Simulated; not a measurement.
# YbAs (Fm-3m): phonons and vibrational spectra, part 2 of 2

Task: relax YbAs (Fm-3m), then find its harmonic phonons.

DFT PBE+U, scalar-relativistic, plane waves, PAW.

So far: Set-up; Relaxation.

### Step 3. Relaxation

The relaxation is repeated from its end on the same settings, as a check that it has come to rest.

Contents of input.yaml:

```yaml
crystal:
  lattice:
    - [0.0, 2.9558012779, 2.9558012779]
    - [2.9558012779, 0.0, 2.9558012779]
    - [2.9558012779, 2.9558012779, 0.0]
  atoms:
    - { symbol: Yb, position: [0.0, 0.0, 0.0] }
    - { symbol: As, position: [0.5, 0.5, 0.5] }
kpoints:
  mp_grid: { grid: [12, 12, 12] }
hamiltonian:
  xc: pbe
  hubbard: { sites: [{ species: Yb, l: f, u_eff: 6.0 }] }
scf:
  occupations: { method: gaussian, width: 0.1 }
output:
  forces: true
  stress: true
  eigenvalues: true
  write_density: true
  write_potential: true
  elf: true
  volumetric_format: npy
relax:
  adjacent_minimum: "off"
  f_tol: 0.005
  max_steps: 80
  cell: { stress_tol: 0.05 }
```

The run is started by

```
dft run input.yaml --threads 8 --pin off --max-ram 14336MiB --backend cpu --events-out ev --progress --plain --runs-dir out
```

Numbers of over 12 decimals in the logs are rounded to 6 here.

The program printed:

```text
[...]
Crystal: 2 atoms, lattice volume = 51.648 Å³
Basis set: ecut = 420 eV, 965 PW (Γ), exchange–correlation on 60×60×60 points (8 copies of the dense FFT grid, shifted against one another)
Bands: 24, of which v1, the nominal top of the filled ones, is band 20 counted from 1 (19 counted from 0)
Symmetry: 48 space group operations
[...]
k-points: 72 of 1728
[...]
k-point 71: bands = [... 16 lower, 9.3016, 9.3210, 9.3210, 9.5720, 15.0843, 15.0843, 15.4416, 17.5761]
Occupation matrices written to <dir>
--- Relaxed structure (1 steps of the walk, 1 accepted, 1 SCFs on fresh bases) ---
[...]
cell:  # Å, volume = 51.6483 Å³
    - [0.0, 2.9558012779, 2.9558012779]
    - [2.9558012779, 0.0, 2.9558012779]
    - [2.9558012779, 2.9558012779, 0.0]
  atoms:
    - { symbol: Yb, position: [0.0, 0.0, 0.0] }
    - { symbol: As, position: [0.5, 0.5, 0.5] }
[key lines of the parts left out:]
SCF converged after 7 iterations
Free energy (F): -18652.575596 eV
Fermi energy:    10.333463 eV
P = ⅓ Tr σ = 0.0113 GPa (0.113 kbar)
```

Elapsed: 2 s, on 8 threads of Intel Xeon Platinum 8488C (Sapphire Rapids), shared host; peak memory 0.6 GiB; 12 s of CPU time.

Little changed from the start: no atom moved by 0.005 Å and no cell edge by 0.1 %.

This step gave:

```
pressure : 0.01134 GPa
```

In this step the volume went from 25.82 to 25.82 Å³/atom.

### Step 4. Tight relaxation

Phonons need a cell at rest on their own settings, so the relaxation is repeated with tight tolerances on forces and stress, using the mesh and the filling of the phonon run that follows.

input.yaml, the sections that differ from step 3:

```yaml
scf:
  occupations: { method: methfessel_paxton, width: 0.2 }
output:
  forces: true
  stress: true
  eigenvalues: true
relax:
  adjacent_minimum: "off"
  f_tol: 0.001
  max_steps: 60
  cell: { stress_tol: 0.01 }
# crystal, kpoints, hamiltonian: as in step 3
```

The program printed:

```text
[...]
Crystal: 2 atoms, lattice volume = 51.648 Å³
Basis set: ecut = 420 eV, 965 PW (Γ), exchange–correlation on 60×60×60 points (8 copies of the dense FFT grid, shifted against one another)
Bands: 24, of which v1, the nominal top of the filled ones, is band 20 counted from 1 (19 counted from 0)
Symmetry: 48 space group operations
[...]
k-points: 72 of 1728
[...]
k-point 71: bands = [... 16 lower, 9.3109, 9.3300, 9.3300, 9.5807, 15.0942, 15.0942, 15.4530, 17.5883]
Occupation matrices written to <dir>
--- Relaxed structure (2 steps of the walk, 2 accepted, 1 SCFs on fresh bases) ---
[...]
cell:  # Å, volume = 51.6152 Å³
    - [0, 2.955170, 2.955170]
    - [2.955170, 0, 2.955170]
    - [2.955170, 2.955170, 0]
  atoms:
    - { symbol: Yb, position: [0, 0, 0] }
    - { symbol: As, position: [0.5, 0.5, 0.5] }
[key lines of the parts left out:]
SCF converged after 8 iterations
Free energy (F): -18652.570522 eV
Fermi energy:    10.341325 eV
P = ⅓ Tr σ = 0.0090 GPa (0.090 kbar)
```

The job ended after 2.9 s (8 threads; peak memory 0.59 GiB; 18 s of CPU time).

Little changed from the start: no atom moved by 0.005 Å and no cell edge by 0.1 %.

Numbers from this step:

| Item | Value |
| --- | --- |
| pressure | 0.009031 GPa |
| volume per atom | 25.81 Å³ |

The forces vanish by symmetry and the pressure is 0.009 GPa, within the tolerances set. The cell now holds 25.81 Å³/atom.

### Step 5. Linear response at the zone centre

The zone centre comes first: it holds the modes that light can see, as far as symmetry allows. No field response is asked, since the mesh shows no gap.

input.yaml, the sections that differ from step 4:

```yaml
crystal:
  lattice:
    - [0.0, 2.9551697749, 2.9551697749]
    - [2.9551697749, 0.0, 2.9551697749]
    - [2.9551697749, 2.9551697749, 0.0]
  atoms:
    - { symbol: Yb, position: [0.0, 0.0, 0.0] }
    - { symbol: As, position: [0.5, 0.5, 0.5] }
scf:
  occupations: { method: methfessel_paxton, width: 0.2 }
  convergence: { dr2_threshold: 1.0e-10 }
output:
  eigenvalues: true
phonons:
  method: dfpt
# kpoints, hamiltonian: as in step 4
# relax: removed
```

The program printed:

```text
[...]
Crystal: 2 atoms, lattice volume = 51.615 Å³
Basis set: ecut = 420 eV, 965 PW (Γ), exchange–correlation on 60×60×60 points (8 copies of the dense FFT grid, shifted against one another)
Bands: 24, of which v1, the nominal top of the filled ones, is band 20 counted from 1 (19 counted from 0)
Symmetry: 48 space group operations
k-points: 163 of 1728 (irreducible under 8 space group operations, time reversal used)
[...]
SCF iter  14: F=-18652.570522 eV  HF=-18652.570522 eV  |F-HF|=7.28e-12  |Δ(HF+E_count)|=  1.09e-11  S|Δr|=    0.00e0  Δρ=1.02e-7  dr2=5.09e-12  ethr=1.00e-12  ⟨swp⟩=7.3  Hψ=23273  notcnv=0
the search or the solves at the SCF's close seem to have found levels that the self-consistency loop had missed (the run counts 2). By its estimate they hold under 1e-12 electrons; where the run keeps them, the occupations were computed again with them
SCF 1 converged in 14 iterations: F = -18652.570522 eV  dr2 = 5.09e-12
[...]
DFPT response loops at Γ: preconditioner auto → Kerker (q_TF=auto, 2.604 Å⁻¹) (partly filled bands, converged f_vac=0.000); β = 1.00, the filter's whole step (`scf.mixing.beta` (0.50) is not read by the response loops under this deck's `scf.mixing.preconditioner`; to damp them name `kerker` or `kerker_dos`, under which they read `scf.mixing.beta`, and type it under 1.00, their step now; both keys bind the ground state too); Broyden in place of MSR1
SCF converged after 14 iterations
[...]
Free energy (F): -18652.570522 eV
[...]
Internal energy: -18652.568835 eV  (E = F + TS)
E sigma→0 (E₀):  -18652.570101 eV
Entropy (-TS):   -0.001688 eV (-0.844 meV/atom)
Fermi energy:    10.341325 eV
[...]
--- Band table (eV; the first three rows and the last of 163) ---
  k-point 0: bands = [... 16 lower, 9.2551, 11.8324, 11.8324, 11.8324, 13.9226, 13.9226, 13.9226, 14.1173]
  k-point 1: bands = [... 16 lower, 9.2553, 11.2158, 11.5788, 11.5788, 13.9561, 14.0768, 14.0768, 14.7746]
  k-point 2: bands = [... 16 lower, 9.2558, 10.2505, 11.0632, 11.0632, 13.9820, 14.4399, 14.4399, 16.0150]
  k-point 162: bands = [... 16 lower, 9.3109, 9.3300, 9.3300, 9.5807, 15.0942, 15.0942, 15.4530, 17.5883]
Occupation matrices written to <dir>
--- Phonons (Γ-DFPT): 2 representative perturbations + reference, on 163 of 1728 k-points (Σ response iterations 27) ---
  k mesh reduced under 8 symmetry operations, with k and −k counted as one. Each operation leaves every solved perturbation unchanged. A smaller set is not considered because the run has a Hubbard term
  ASR residual: 9.489e-5 → 0.000e0 eV/Å²; symmetrization residual: 2.792e-7 eV/Å²
  ASR residual per site (eV/Å²): 9.49e-5 2.97e-5
  Γ frequencies (cm⁻¹): 0.00 0.00 0.00 154.23 154.23 154.23
  non-analytic LO–TO correction: not included (Born effective charges unavailable; polar crystals: no LO–TO splitting at Γ)
```

Run time: 18 s. Hardware: 8 threads; peak memory 1.1 GiB.

The column dr2 measures how far the density is from self-consistency, as an energy; F and HF (Harris–Foulkes) agree once it is small.

This step gave:

```yaml
sum_rule_residual_before_enforcement: 9.49e-5 eV/Å²
point_group: m-3m
highest_optical_mode_at_the_zone_centre_no_lo_to_term: 154.2 cm⁻¹
lowest_optical_zone_centre_mode: 154.2 cm⁻¹
```

Patterns of degenerate modes are one choice out of their space. The modes at Γ (shares of kinetic energy by element, %):

| mode | frequency (cm⁻¹) | symmetry | Yb % | As % |
| --- | --- | --- | --- | --- |
| 1 | 0.0 | acoustic | 70 | 30 |
| 2 | 0.0 | acoustic | 70 | 30 |
| 3 | 0.0 | acoustic | 70 | 30 |
| 4 | 154.2 | T1u | 30 | 70 |
| 5 | 154.2 | T1u | 30 | 70 |
| 6 | 154.2 | T1u | 30 | 70 |

Displacements in mode 6 (154.2 cm⁻¹), the largest set to 1:
```
Yb1  0.00 -0.43  0.00
As2  0.00  1.00  0.00
```

Before it was imposed, the acoustic sum rule was missed by 9.5e-5 eV/Å². Small misses are needed for a sound result but don't prove that mesh and cutoff are converged. The lowest optical mode is real, 154 cm⁻¹.

### Step 6. Phonons on a q mesh

Stability and thermal properties need the whole zone. Linear response on a 4×4×4 q mesh gives force constants as far as a supercell of that size would.

Edit input.yaml of step 5 so:

```diff
@@ -20 +20,8 @@
   method: dfpt
+  qmesh: [4, 4, 4]
+  temperatures: { t_max: 1000, t_step: 50 }
+  qpath:
+    path:
+      - [[0.0, 0.0, 0.0], [0.5, 0.0, 0.5], [0.625, 0.25, 0.625]]
+      - [[0.375, 0.375, 0.75], [0.0, 0.0, 0.0], [0.5, 0.5, 0.5], [0.5, 0.25, 0.75], [0.5, 0.0, 0.5]]
+    npoints: 10
```

The program printed:

```text
[...]
Crystal: 2 atoms, lattice volume = 51.615 Å³
Basis set: ecut = 420 eV, 965 PW (Γ), exchange–correlation on 60×60×60 points (8 copies of the dense FFT grid, shifted against one another)
Bands: 24, of which v1, the nominal top of the filled ones, is band 20 counted from 1 (19 counted from 0)
Symmetry: 48 space group operations
k-points: 163 of 1728 (irreducible under 8 space group operations, time reversal used)
[...]
SCF iter  14: F=-18652.570522 eV  HF=-18652.570522 eV  |F-HF|=7.28e-12  |Δ(HF+E_count)|=  1.09e-11  S|Δr|=    0.00e0  Δρ=1.02e-7  dr2=5.09e-12  ethr=1.00e-12  ⟨swp⟩=7.3  Hψ=23273  notcnv=0
[...]
SCF 1 converged in 14 iterations: F = -18652.570522 eV  dr2 = 5.09e-12
[...]
phonons: the bands overlap, so this run is a metal and interpolates without the dipole-dipole term. If the crystal is really an insulator or semiconductor, its LO-TO splitting is missing
[...]
NSCF: frozen V_eff on 72 k-points
[...]
DFPT response loops at q = (0, 0, 0.25) (fractional): preconditioner auto → Kerker (q_TF=auto, 2.604 Å⁻¹) (partly filled bands, converged f_vac=0.000); β = 1.00, the filter's whole step (`scf.mixing.beta` (0.50) is not read by the response loops under this deck's `scf.mixing.preconditioner`; to damp them name `kerker` or `kerker_dos`, under which they read `scf.mixing.beta`, and type it under 1.00, their step now; both keys bind the ground state too); Anderson in place of MSR1; while a model of the screening serves, it and β = 1 on shorter waves in the place of filter and β
[...]
SCF converged after 14 iterations
[...]
Free energy (F): -18652.570522 eV
[...]
Internal energy: -18652.568835 eV  (E = F + TS)
E sigma→0 (E₀):  -18652.570101 eV
Entropy (-TS):   -0.001688 eV (-0.844 meV/atom)
Fermi energy:    10.341325 eV
[...]
--- Band table (eV; the first three rows and the last of 163) ---
  k-point 0: bands = [... 16 lower, 9.2551, 11.8324, 11.8324, 11.8324, 13.9226, 13.9226, 13.9226, 14.1173]
  k-point 1: bands = [... 16 lower, 9.2553, 11.2158, 11.5788, 11.5788, 13.9561, 14.0768, 14.0768, 14.7746]
  k-point 2: bands = [... 16 lower, 9.2558, 10.2505, 11.0632, 11.0632, 13.9820, 14.4399, 14.4399, 16.0150]
  k-point 162: bands = [... 16 lower, 9.3109, 9.3300, 9.3300, 9.5807, 15.0942, 15.0942, 15.4530, 17.5883]
Occupation matrices written to <dir>
[...]
ASR residual: 9.489e-5 → 0.000e0 eV/Å²; symmetrization residual: 2.792e-7 eV/Å²
  ASR residual per site (eV/Å²): 9.49e-5 2.97e-5
  Γ frequencies (cm⁻¹): 0.00 0.00 0.00 154.23 154.23 154.23
--- Phonons (arbitrary-q DFPT): 8 irreducible q on the 4×4×4 mesh ---
  q = [0.0000, 0.0000, 0.0000] (star 1, of the zone-centre solve; hermiticity 1.22e-7, symmetrization 7.95e-13): -0.00 -0.00 0.00 154.23 154.23 154.23
  q = [0.0000, 0.0000, 0.2500] (star 8, 2 solved perturbations in 936 linear systems a pass and spin channel, the states on 364 of 1728 k-point pairs; hermiticity 8.22e-11, symmetrization 6.81e-12): 51.06 51.06 60.84 138.33 138.33 138.48
[...]
sum rule: each row above includes the acoustic sum rule's correction from the zone centre's row sums; it moved no ω² by more than (0.39 cm⁻¹)²
  mesh force constants: q→R imaginary residual 5.82e-18; ASR residual 9.489e-5 → 0.000e0 eV/Å²; symmetrization residual 2.887e-15 eV/Å²
  interpolated dispersion: 62 rows × 6 modes
  density of states and harmonic sums: on the 20×20×20 q-mesh, interpolated from the force constants of a 4×4×4 supercell (no non-analytic term)
  largest difference from the sums on the solved wave vectors: F 1.60e-2 eV, S 1.98e-5 and C_V 3.75e-6 eV/K
  zero-point energy: 0.036377 eV/cell   skipped modes (ω ≤ 0): 6, of them read as no rigid motion or as one in doubt: 3 (3.000e-3 modes/cell left out, lowest -1.66 cm⁻¹)   left out of the sums: 5.63e-4 of the cell's modes: C_V's classical limit lies that fraction below 3 k_B per atom; for a crystal, a wire or a layer, F and S can be off by more, and a phonons.interpolated_qmesh denser along its periods is the remedy for the sampling
```

It took 5.2 min on 8 threads; peak memory 8 GiB; 31 min of CPU time.

This step gave:

```yaml
lowest_frequency_on_the_path: -1.683 cm⁻¹
highest_frequency_on_the_path_or_at_a_solved_wavevector: 154.2 cm⁻¹
lowest_mode_on_the_q_mesh_acoustic_modes_at_gamma_apart: 27.99 cm⁻¹
```

Frequencies (cm⁻¹) solved at each irreducible wavevector; negative means imaginary. Frequencies by wavevector, by row:

| q in reciprocal lattice units | star | mode 1 | mode 2 | mode 3 | mode 4 | mode 5 | mode 6 |
| --- | --- | --- | --- | --- | --- | --- | --- |
| 0 0 0 | 1 | 0 | 0 | 0 | 154.2 | 154.2 | 154.2 |
| 0 0 0.25 | 8 | 51.1 | 51.1 | 60.8 | 138.3 | 138.3 | 138.5 |
| 0 0 -0.5 | 4 | 83.9 | 83.9 | 93.9 | 110.9 | 115 | 115 |
| 0 0.25 0.25 | 6 | 28 | 28 | 90.3 | 113.1 | 152 | 152 |
| 0 0.25 -0.5 | 24 | 59.9 | 62.6 | 72.5 | 130.3 | 136.6 | 137.1 |
| 0 0.25 -0.25 | 12 | 40.7 | 84.6 | 91.1 | 108.5 | 111.5 | 148.4 |
| 0 -0.5 -0.5 | 3 | 43.7 | 43.7 | 69.4 | 149.1 | 149.1 | 151.3 |
| 0.25 -0.5 -0.25 | 6 | 51.2 | 51.2 | 84.5 | 95.2 | 145.9 | 145.9 |

Interpolated from a 4×4×4 q mesh. Phonon branches along the path, in cm⁻¹:

| point | branch 1 | branch 2 | branch 3 | branch 4 | branch 5 | branch 6 |
| --- | --- | --- | --- | --- | --- | --- |
| Γ | 0 | 0 | 0 | 154 | 154 | 154 |
| halfway | 28 | 28 | 90 | 113 | 152 | 152 |
| X | 44 | 44 | 69 | 149 | 149 | 151 |
| halfway | 48 | 48 | 67 | 142 | 145 | 150 |
| U | 58 | 61 | 61 | 128 | 135 | 148 |
| jump to K | 58 | 61 | 61 | 128 | 135 | 148 |
| halfway | 27 | 72 | 81 | 120 | 124 | 151 |
| Γ | 0 | 0 | 0 | 154 | 154 | 154 |
| halfway | 51 | 51 | 61 | 138 | 138 | 138 |
| L | 84 | 84 | 94 | 111 | 115 | 115 |
| halfway | 65 | 66 | 87 | 106 | 134 | 135 |
| W | 51 | 51 | 84 | 95 | 146 | 146 |
| halfway | 44 | 58 | 64 | 130 | 147 | 149 |
| X | 44 | 44 | 69 | 149 | 149 | 151 |

The phonon branches as a text plot (rows in cm⁻¹):

```
    151 |******************  **************                  ****
    144 |  *      **   **  **     **       *            ****** *
    138 |               **        **        *         **      *
    131 |   *    *       **      *           *       **
    125 |                 **    *             *     *        *
    118 |    ** *          **  **              ** **
    112 |      *            ****                ******      *
    105 |                                             **
     99 |                                               ** *
     92 |      *             ***                ****      *
     86 |       *            **                * ** *******
     79 |    **  *          *  **             *** ***      *
     73 |         ***      **   *            *      **
     67 |            ****  *     *            *      **     * ***
     60 |   *            **      *          **         **   **
     54 |               ** *      **        *            ***  *
     47 |           * **    *     **       *               ******
     41 |  *     *** *       **           **                    *
     34 |       *              *    *
     28 |      *                *   *    **
     21 | *  **                  *       *
     15 |                            *  *
      8 |   *                     **    *
      2 |***                        ****
         Γ           X  U|K            Γ         L        W     X
```

Tetrahedra on a 20×20×20 mesh, mean over bins of 2 cm-1. Interpolated from a 4×4×4 q mesh. The phonon density of states by wavenumber; read off at these points:

| wavenumber (cm⁻¹) | phonon density of states (1/cm⁻¹/cell) |
| --- | --- |
| -1.0 | 7.0e-5 |
| 3.0 | 7.0e-4 |
| 7.0 | 0.00195 |
| 11.0 | 0.00326 |
| 15.0 | 0.0043 |
| 21.0 | 0.00664 |
| 25.0 | 0.00834 |
| 29.0 | 0.0106 |
| 33.0 | 0.0134 |
| 37.0 | 0.0172 |
| 41.0 | 0.0239 |
| 45.0 | 0.0607 |
| 49.0 | 0.0531 |
| 53.0 | 0.0507 |
| 59.0 | 0.0533 |
| 63.0 | 0.0530 |
| 67.0 | 0.0570 |
| 71.0 | 0.0551 |
| 75.0 | 0.0522 |
| 79.0 | 0.0535 |
| 83.0 | 0.0605 |
| 87.0 | 0.0529 |
| 89.0 | 0.0719 |
| 91.0 | 0.0184 |
| 95.0 | 2.0e-5 |
| 101.0 | 0.00576 |
| 105.0 | 0.0113 |
| 109.0 | 0.0239 |
| 113.0 | 0.0562 |
| 115.0 | 0.0801 |
| 117.0 | 0.0614 |
| 121.0 | 0.0515 |
| 125.0 | 0.0497 |
| 129.0 | 0.0508 |
| 133.0 | 0.0542 |
| 139.0 | 0.0655 |
| 143.0 | 0.0849 |
| 147.0 | 0.142 |
| 151.0 | 0.0558 |
| 155.0 | 0.00109 |

Phonopy on the run's constants, 17x17x17 mesh, Gaussian sigma 2.0 cm-1. Interpolated from a 4×4×4 q mesh. Partial phonon density of states against wavenumber; read off at these points; values in 1/cm⁻¹/cell:

| wavenumber (cm⁻¹) | As | Yb |
| --- | --- | --- |
| -10.0 | 0 | 0 |
| -5.0 | 4.7e-5 | 1.0e-4 |
| 0.0 | 2.8e-4 | 6.4e-4 |
| 5.0 | 3.6e-4 | 7.9e-4 |
| 10.0 | 6.8e-4 | 0.00150 |
| 15.0 | 0.00199 | 0.00426 |
| 20.0 | 0.00129 | 0.00269 |
| 25.0 | 0.00337 | 0.00712 |
| 30.0 | 0.00335 | 0.00697 |
| 35.0 | 0.00516 | 0.0108 |
| 40.0 | 0.00787 | 0.0165 |
| 45.0 | 0.0162 | 0.0333 |
| 47.4 | 0.0175 | 0.0357 |
| 50.0 | 0.0171 | 0.0351 |
| 55.0 | 0.0165 | 0.0346 |
| 60.0 | 0.0166 | 0.0366 |
| 65.0 | 0.0173 | 0.0414 |
| 70.0 | 0.0150 | 0.0395 |
| 75.0 | 0.0125 | 0.0392 |
| 80.0 | 0.00966 | 0.0438 |
| 82.6 | 0.00846 | 0.0490 |
| 85.0 | 0.00640 | 0.0472 |
| 90.0 | 0.00277 | 0.0409 |
| 95.0 | 7.9e-4 | 0.00228 |
| 100.0 | 0.00497 | 4.2e-4 |
| 105.0 | 0.0111 | 0.00130 |
| 110.0 | 0.0301 | 0.00322 |
| 115.0 | 0.0557 | 0.00709 |
| 120.0 | 0.0415 | 0.00976 |
| 125.0 | 0.0416 | 0.0141 |
| 130.0 | 0.0356 | 0.0139 |
| 135.0 | 0.0381 | 0.0162 |
| 140.0 | 0.0488 | 0.0222 |
| 145.0 | 0.0742 | 0.0361 |
| 146.1 | 0.0793 | 0.0387 |
| 150.0 | 0.0557 | 0.0268 |
| 155.0 | 0.00893 | 0.00418 |
| 160.0 | 5.1e-5 | 2.5e-5 |
| 165.0 | 0 | 0 |

Second derivatives of the energy by pair, one row for each kind of neighbour of each atom listed. Each entry sums the pair over the periodic images of the supercell that the q mesh stands for, and in a polar crystal it holds the long-range dipole part too. Force constants by pair, by row:

| atom | neighbour | distance (Å) | third of the trace (eV/Å²) | along the pair's line (eV/Å²) |
| --- | --- | --- | --- | --- |
| Yb1 | itself | 0 | 5.229 | – |
| Yb1 | As | 2.955 | -0.7182 | -1.988 |
| Yb1 | Yb | 4.179 | -0.0545 | -0.2136 |
| Yb1 | As | 5.119 | -0.011 | 1.00e-4 |
| Yb1 | Yb | 5.91 | 0.0443 | 0.1506 |
| Yb1 | As | 6.608 | -0.013 | -0.0432 |
| Yb1 | Yb | 7.239 | -0.0078 | -0.0168 |
| As2 | itself | 0 | 3.828 | – |
| As2 | Yb | 2.955 | -0.7182 | -1.988 |
| As2 | As | 4.179 | 0.0258 | -0.0055 |
| As2 | Yb | 5.119 | -0.011 | 1.00e-4 |
| As2 | As | 5.91 | 0.0742 | 0.2386 |
| As2 | Yb | 6.608 | -0.013 | -0.0432 |
| As2 | As | 7.239 | -0.0167 | -0.0432 |

Symmetry leaves 8 wavevectors to solve. The lowest mode among them, the acoustic zeros apart, lies at q = (0, 0.25, 0.25) and is real, 28.0 cm⁻¹.

### Step 7. What came out

| Property | Result |
| --- | --- |
| space group after relaxation (within 0.01 Å) | Fm-3m |
| volume per atom | 25.8 Å³ |
| electronic character | no gap on this mesh |
| highest optical mode at the zone centre (no LO-TO term) | 154 cm⁻¹ |
| lowest optical zone-centre mode | 154 cm⁻¹ |
| lowest mode on the q mesh (acoustic modes at Γ apart) | 28.0 cm⁻¹ |
| highest frequency on the path or at a solved wavevector | 154 cm⁻¹ |
| imaginary modes on the 4×4×4 q mesh | none |

In words: The structure is a minimum as far as tested: no mode is imaginary at the 8 irreducible wavevectors of the 4×4×4 mesh, and the softest away from the acoustic zeros lies at 28 cm⁻¹. The optical modes at Γ form one degenerate level at 154 cm⁻¹. The highest mode in this list at Γ, 154.2 cm⁻¹, has its largest share on As (70 % of the kinetic energy). With no gap, or one that is small against the smearing, the frequencies hang on the k mesh and the smearing, most of all near Kohn anomalies. The phonon runs are without spin polarisation, although the cell has an odd electron count. Spin-orbit coupling is left out, which can matter for the heavy elements here. These are harmonic frequencies at zero temperature: anharmonic shifts, linewidths and thermal expansion are left out.

[Logs are printed without paths, hosts, clocks, repeated set-up lines and the standing remarks that a program may print on its own settings, such as how far it seeks lower states.]

[Hosts, paths, dates, database ids (printed as entryN), source tags and the programs' standing remarks are cut or masked in the printed files.]
